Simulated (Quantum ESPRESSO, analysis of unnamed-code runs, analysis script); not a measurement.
# V_O in Li2O (Fm-3m): levels and formation energies (Quantum ESPRESSO)

Aim: transition levels and formation energies of V_O in Li2O (Fm-3m), from a cell of 81 host atoms with 1 O taken out.

Calculated with Quantum ESPRESSO 7.5; Quantum ESPRESSO plane-wave DFT, PBEsol, GBRV 1.5 PBEsol potentials.

### 1. The structure

The cell holds 80 atoms: 54 Li and 26 O. Its edges and angles: a = 9.719 Å, b = 9.719 Å, c = 9.719 Å, α = 60.0°, β = 60.0°, γ = 60.0°. It derives from Li2O (space group Fm-3m). Nearest the centre at fractional (0.667, 0.333, 0.667): Li31 at 1.98 Å, Li44 at 1.98 Å, Li68 at 1.98 Å, Li34 at 1.98 Å, Li62 at 1.98 Å, Li58 at 1.98 Å, Li40 at 1.98 Å, Li71 at 1.98 Å.

As a file:

```xyz
80
Lattice="0.0000 6.8726 6.8726 6.8726 0.0000 6.8726 6.8726 6.8726 0.0000" Properties=species:S:1:pos:R:3 pbc="T T T"
Li    3.4363    3.4363    3.4363
Li    1.1454    1.1454    1.1454
O     0.0000    0.0000    0.0000
Li    5.7272    5.7272    3.4363
Li    3.4363    3.4363    1.1454
O     2.2909    2.2909    0.0000
Li    8.0180    8.0180    3.4363
Li    5.7272    5.7272    1.1454
O     4.5817    4.5817    0.0000
Li    5.7272    3.4363    5.7272
Li    3.4363    1.1454    3.4363
O     2.2909    0.0000    2.2909
Li    8.0180    5.7272    5.7272
Li    5.7272    3.4363    3.4363
O     4.5817    2.2909    2.2909
Li   10.3089    8.0180    5.7272
Li    8.0180    5.7272    3.4363
O     6.8726    4.5817    2.2909
Li    8.0180    3.4363    8.0180
Li    5.7272    1.1454    5.7272
O     4.5817    0.0000    4.5817
Li   10.3089    5.7272    8.0180
Li    8.0180    3.4363    5.7272
O     6.8726    2.2909    4.5817
Li   12.5997    8.0180    8.0180
Li   10.3089    5.7272    5.7272
O     9.1634    4.5817    4.5817
Li    3.4363    5.7272    5.7272
Li    1.1454    3.4363    3.4363
O     0.0000    2.2909    2.2909
Li    5.7272    8.0180    5.7272
Li    3.4363    5.7272    3.4363
O     2.2909    4.5817    2.2909
Li    8.0180   10.3089    5.7272
Li    5.7272    8.0180    3.4363
O     4.5817    6.8726    2.2909
Li    5.7272    5.7272    8.0180
Li    3.4363    3.4363    5.7272
O     2.2909    2.2909    4.5817
Li    8.0180    8.0180    8.0180
Li    5.7272    5.7272    5.7272
O     4.5817    4.5817    4.5817
Li   10.3089   10.3089    8.0180
Li    8.0180    8.0180    5.7272
O     6.8726    6.8726    4.5817
Li    8.0180    5.7272   10.3089
Li    5.7272    3.4363    8.0180
O     4.5817    2.2909    6.8726
Li   10.3089    8.0180   10.3089
Li    8.0180    5.7272    8.0180
O     6.8726    4.5817    6.8726
Li   12.5997   10.3089   10.3089
Li   10.3089    8.0180    8.0180
O     9.1634    6.8726    6.8726
Li    3.4363    8.0180    8.0180
Li    1.1454    5.7272    5.7272
O     0.0000    4.5817    4.5817
Li    5.7272   10.3089    8.0180
Li    3.4363    8.0180    5.7272
O     2.2909    6.8726    4.5817
Li    8.0180   12.5997    8.0180
Li    5.7272   10.3089    5.7272
O     4.5817    9.1634    4.5817
Li    5.7272    8.0180   10.3089
Li    3.4363    5.7272    8.0180
O     2.2909    4.5817    6.8726
Li    8.0180   10.3089   10.3089
Li    5.7272    8.0180    8.0180
O     4.5817    6.8726    6.8726
Li   10.3089   12.5997   10.3089
Li    8.0180   10.3089    8.0180
Li    8.0180    8.0180   12.5997
Li    5.7272    5.7272   10.3089
O     4.5817    4.5817    9.1634
Li   10.3089   10.3089   12.5997
Li    8.0180    8.0180   10.3089
O     6.8726    6.8726    9.1634
Li   12.5997   12.5997   12.5997
Li   10.3089   10.3089   10.3089
O     9.1634    9.1634    9.1634
```

Known beforehand: the electronic dielectric constant, 2.94, and the static one, 7.43, from a response run on this crystal (DFPT, PBEsol, ph.x of Quantum ESPRESSO) at that run's own cell.

The cell's shortest repeat is 9.7 Å.

### 2. Quantum ESPRESSO: the charge states

Each charge needs its own total energy at its own relaxed structure. These runs start from structures relaxed at a lower cutoff in the same cell. A uniform background keeps charged cells neutral.

Method: Quantum ESPRESSO plane-wave DFT, PBEsol, GBRV 1.5 PBEsol potentials. One state in full; the table below says how the others differ.

pw.in reads:

```
&CONTROL
  calculation = 'relax'
  prefix = 'pwscf'
  outdir = './tmp'
  pseudo_dir = './pseudo'
  tprnfor = .true.
  disk_io = 'low'
  nstep = 70
  forc_conv_thr = 0.00097
  etot_conv_thr = 0.0001
/
&SYSTEM
  ibrav = 0
  nat = 80
  ntyp = 2
  ecutwfc = 40
  ecutrho = 324
  nbnd = 162
  occupations = 'fixed'
  tot_charge = 2
  nosym = .true.
/
&ELECTRONS
  conv_thr = 8d-08
  electron_maxstep = 100
  mixing_beta = 0.5
/
&IONS
  ion_dynamics = 'bfgs'
/
ATOMIC_SPECIES
Li     6.9400 li_pbesol_v1.4.uspp.F.UPF
O     15.9990 o_pbesol_v1.2.uspp.F.UPF
CELL_PARAMETERS angstrom
   0.0000000000    6.8725859232    6.8725859232
   6.8725859232    0.0000000000    6.8725859232
   6.8725859232    6.8725859232    0.0000000000
ATOMIC_POSITIONS crystal
Li     0.2510659128    0.2487971244    0.2507956113
Li     0.0847445358    0.0797395217    0.0847375440
[... 28 atom lines left out ...]
Li     0.5702880982    0.2363469923    0.5697993683
[... 2 atom lines left out ...]
Li     0.5700134387    0.2374167674    0.9563122822
[... 5 atom lines left out ...]
Li     0.5704808133    0.6226766628    0.5700029375
[... 3 atom lines left out ...]
Li     0.3767241539    0.4297098066    0.7638629152
O      0.3357184462    0.3330503604    0.6667437848
[... 8 atom lines left out ...]
O      0.3356330772    0.6644039449    0.6667858906
[... 2 atom lines left out ...]
O      0.6670572675    0.0024501513   -0.0023616445
Li     0.9580326052    0.2362552810    0.5699208495
[... 3 atom lines left out ...]
Li     0.7640244662    0.0439407085    0.7627367170
[... 5 atom lines left out ...]
Li     0.7642117080    0.4298727675    0.3769501271
O      0.6670751558    0.3332610080    0.3355288185
[... 1 atom line left out ...]
Li     0.7641745047    0.4306663843    0.7638451546
[... 8 atom lines left out ...]
O      0.6671665551    0.6646503572    0.6668118334
K_POINTS crystal
1
0.25 0.25 0.25 1.0
```

pp_potential.in reads:

```
&INPUTPP
  prefix = 'pwscf'
  outdir = './tmp'
  filplot = 'potential.dat'
  plot_num = 11
/
&PLOT
  nfile = 1
  filepp(1) = 'potential.dat'
  iflag = 3
  output_format = 6
  fileout = 'potential.cube'
/
```

Command:

```
OMP_NUM_THREADS=1 mpirun -n 4 pw.x -in pw.in > pw.out
OMP_NUM_THREADS=1 mpirun -n 4 pp.x -in pp_potential.in > pp_potential.out
```

Output:

```text
[shortened: banners, details of potentials and solvers, and blank lines are left out]
     one sub-group per band group will be used
     scalapack distributed-memory algorithm (size of sub-group:  2*  2 procs)
     bravais-lattice index     =            0
     lattice parameter (alat)  =      18.3668  a.u.
     unit-cell volume          =    4381.1400 (a.u.)^3
     number of atoms/cell      =           80
     number of atomic types    =            2
     number of electrons       =       316.00
     number of Kohn-Sham states=          162
     kinetic-energy cutoff     =      40.0000  Ry
     charge density cutoff     =     324.0000  Ry
     scf convergence threshold =      8.0E-08
     mixing beta               =       0.5000
     number of iterations used =            8  plain     mixing
     energy convergence thresh.=      1.0E-04
     force convergence thresh. =      9.7E-04
     Exchange-correlation= SLA  PW   PSX  PSC
                           (   1   4  10   8   0   0   0)
     nstep                     =           70
     crystal axes: (cart. coord. in units of alat)
               a(1) = (   0.000000   0.707107   0.707107 )
               a(2) = (   0.707107   0.000000   0.707107 )
               a(3) = (   0.707107   0.707107   0.000000 )
     PseudoPot. # 1 for Li read from file:
     li_pbesol_v1.4.uspp.F.UPF
     Pseudo is Ultrasoft, Zval =  3.0
     PseudoPot. # 2 for O  read from file:
     o_pbesol_v1.2.uspp.F.UPF
     Pseudo is Ultrasoft + core correction, Zval =  6.0
[...]
atomic species   valence    mass     pseudopotential
     Li                3.00     6.94000     Li( 1.00)
     O                 6.00    15.99900     O ( 1.00)
     No symmetry found
     site n.     atom                  positions (alat units)
         1        Li     tau(   1) = (   0.3532654   0.3548697   0.3534565  )
[...]
number of k points=     1
                       cart. coord. in units 2pi/alat
        k(    1) = (   0.1767767   0.1767767   0.1767767), wk =   2.0000000
     Dense  grid:   431263 G-vectors     FFT dimensions: ( 108, 108, 108)
     Smooth grid:   149509 G-vectors     FFT dimensions: (  75,  75,  75)
     starting charge     293.6563, renormalised to     316.0000
     Self-consistent Calculation
     iteration #  1     ecut=    40.00 Ry     beta= 0.50
     total energy              =   -1621.54826104 Ry
     estimated scf accuracy    <       2.49793121 Ry
     iteration #  2     ecut=    40.00 Ry     beta= 0.50
[...]
total energy              =   -1621.47225332 Ry
     estimated scf accuracy    <       0.00000114 Ry
     iteration # 11     ecut=    40.00 Ry     beta= 0.50
[...]
k = 0.1768 0.1768 0.1768 ( 18717 PWs)   bands (ev):
   -39.6474 -39.6300 -39.6245 -39.6198 -39.6093 -39.6035 -39.5997 -39.5847
[...]
highest occupied, lowest unoccupied level (ev):     2.7184    5.3965
!    total energy              =   -1621.47225353 Ry
     estimated scf accuracy    <       0.00000001 Ry
[...]
convergence has been achieved in  11 iterations
     Forces acting on atoms (cartesian axes, Ry/au):
     atom    1 type  1   force =     0.00016871   -0.00046978    0.00007258
[...]
Total force =     0.005190     Total SCF correction =     0.000166
[...]
bfgs converged in   1 scf cycles and   0 bfgs steps
[...]
End of BFGS Geometry Optimization
     Final energy             =   -1621.4722535274 Ry
[...]
ATOMIC_POSITIONS (crystal)
Li               0.2510659128        0.2487971244        0.2507956113
[...]
JOB DONE.
```

Elapsed: 66 s, on 4 MPI ranks of Arm Neoverse V2, shared host; peak memory 1.5 GiB.

The runs, on 4 MPI ranks of Arm Neoverse V2, shared host:

| charge | moment held (μB) | k-points | occupations | outcome | force calls | largest force component (eV/Å) | time |
| --- | --- | --- | --- | --- | --- | --- | --- |
| +2 | no spin | one point at (¼, ¼, ¼) | fixed | converged | 1 | 0.024 | 66 s |
| 0 | no spin | one point at (¼, ¼, ¼) | fixed | converged | 2 | 0.022 | 93 s |
| +1 | 1 | one point at (¼, ¼, ¼) | fixed | converged | 1 | 0.022 | 2.5 min |

### 3. Corrections and levels

A charged cell interacts with its periodic copies and the background. The energy of a point charge, screened by the host's static dielectric constant, removes the leading part. The potential at far atoms (Gaussian weight of 0.7 Å), less the host's and less the model's, gives a shift, which enters times the charge.

The host is the defect-free supercell at the same k-points; band edges come from the unit cell, dense mesh. Chemical potentials: Li (bcc) and O (O2 molecule), in the same program.

Quantum ESPRESSO, by state, in eV:

| charge | moment (μB) | energy over the host, electrons at the valence top | point-charge term | shift at far sites | its spread | correction |
| --- | --- | --- | --- | --- | --- | --- |
| +2 | 0 | 438.406 | 1.294 | -0.207 | 0.076 | 0.878 |
| 0 | 0 | 443.056 | 0.000 | -0.142 | 0.024 | 0.000 |
| +1 | 1 | 440.353 | 0.323 | -0.154 | 0.042 | 0.169 |

Potentials at atomic sites for charge +2, some of the atoms:

| atom | distance from the model charge, at the starting site (Å) | potential less the host's (eV) | point-charge model (eV) |
| --- | --- | --- | --- |
| Li40 | 2.296 | -0.418 | -0.462 |
| Li31 | 2.303 | -0.426 | -0.457 |
| O45 | 3.218 | -0.160 | -0.045 |
| O80 | 3.223 | -0.159 | -0.043 |
| Li41 | 3.847 | -0.097 | 0.104 |
| Li35 | 3.849 | -0.096 | 0.105 |
| Li56 | 3.851 | -0.092 | 0.105 |
| Li7 | 3.854 | -0.097 | 0.106 |
| Li75 | 3.856 | -0.099 | 0.106 |
| O30 | 4.598 | -0.154 | 0.219 |
| Li17 | 4.989 | 0.036 | 0.180 |
| Li79 | 4.993 | 0.040 | 0.181 |
| Li1 | 4.994 | 0.044 | 0.180 |
| O36 | 5.609 | 0.007 | 0.218 |
| Li32 | 5.948 | 0.088 | 0.226 |
| Li19 | 5.958 | -0.057 | 0.267 |

Levels between the charges obtained, the lowest state of each, in eV from the valence top:

| level | corrected | uncorrected |
| --- | --- | --- |
| (+2/+1) | 1.238 | 1.947 |
| (+1/0) | 2.533 | 2.702 |

Limit set by the element alone; other compounds of these elements are not counted. Chemical potentials from the elements' reference states: Li 0.00 eV, O -5.64 eV. Formation energies (Li-rich), with the Fermi level at the valence top and at the conduction bottom (gap 4.89 eV):

| charge | at valence top (eV) | at conduction bottom (eV) | correction included (eV) |
| --- | --- | --- | --- |
| +2 | -2.80 | 6.98 | 0.88 |
| +1 | -1.57 | 3.32 | 0.17 |
| 0 | 0.97 | 0.97 | 0.00 |

```csv
Fermi level (eV),lowest formation energy (eV)
0.00,-2.80
0.44,-1.92
0.89,-1.03
1.33,-0.23
1.78,0.21
2.22,0.65
2.67,0.97
3.11,0.97
3.56,0.97
4.00,0.97
4.45,0.97
4.89,0.97
```

Limit set by the element alone; other compounds of these elements are not counted. Chemical potentials from the elements' reference states: O 0.00 eV, Li -2.82 eV. Formation energies (O-rich), with the Fermi level at the valence top and at the conduction bottom (gap 4.89 eV):

| charge | at valence top (eV) | at conduction bottom (eV) | correction included (eV) |
| --- | --- | --- | --- |
| +2 | 2.84 | 12.62 | 0.88 |
| +1 | 4.07 | 8.96 | 0.17 |
| 0 | 6.61 | 6.61 | 0.00 |

| Fermi level (eV) | lowest formation energy (eV) |
| --- | --- |
| 0.00 | 2.84 |
| 0.44 | 3.72 |
| 0.89 | 4.61 |
| 1.33 | 5.41 |
| 1.78 | 5.85 |
| 2.22 | 6.29 |
| 2.67 | 6.61 |
| 3.11 | 6.61 |
| 3.56 | 6.61 |
| 4.00 | 6.61 |
| 4.45 | 6.61 |
| 4.89 | 6.61 |

### 4. Results

| Quantity | Value |
| --- | --- |
| gap of the host | 4.89 eV |
| level (plus 2/plus 1) | 1.24 eV above the valence top |
| level (plus 1/0) | 2.53 eV above the valence top |
| formation energy at charge plus 2, Fermi level at the valence top, the exchanged atoms from their elements | 2.84 eV |
| formation energy at charge plus 1, Fermi level at the valence top, the exchanged atoms from their elements | 4.07 eV |
| formation energy at charge 0, Fermi level at the valence top, the exchanged atoms from their elements | 6.61 eV |

What this shows: With Quantum ESPRESSO, V_O has (+2/+1) at 1.24 and (+1/0) at 2.53 eV above the valence top, in a gap of 4.89 eV (charges 0 to +2 were run). The largest correction, 0.878 eV at charge +2, is 1.294 eV from the point charge and -0.415 eV from the shift. The potential shift scatters over the far sites; times the charge that is up to 0.15 eV, a measure of how far the corrections hold. Under Li-rich conditions the lowest formation energy of the charges run is negative for Fermi levels from 0.00 to 1.57 eV. The elemental reference is the O2 molecule, taken at 0 K, with no correction of the binding and no zero-point energy. Limits: one k-point off the zone centre stands for the whole zone; PBEsol makes the gap too small and tends to spread out bound carriers.

[Logs are printed without paths, hosts, clocks, repeated set-up lines and the standing remarks that a program may print on its own settings, such as how far it seeks lower states.]

[Hosts, paths, dates, database ids (printed as entryN), source tags and the programs' standing remarks are cut or masked in the printed files.]

[Where a table of states has a column of steps, it counts the stored structures, which are thinned; the runs took as many ionic steps or more.]

[For some hosts the program warned that the k-mesh of the response run may be too coarse for force constants and the static dielectric constant; such warnings are not shown here.]
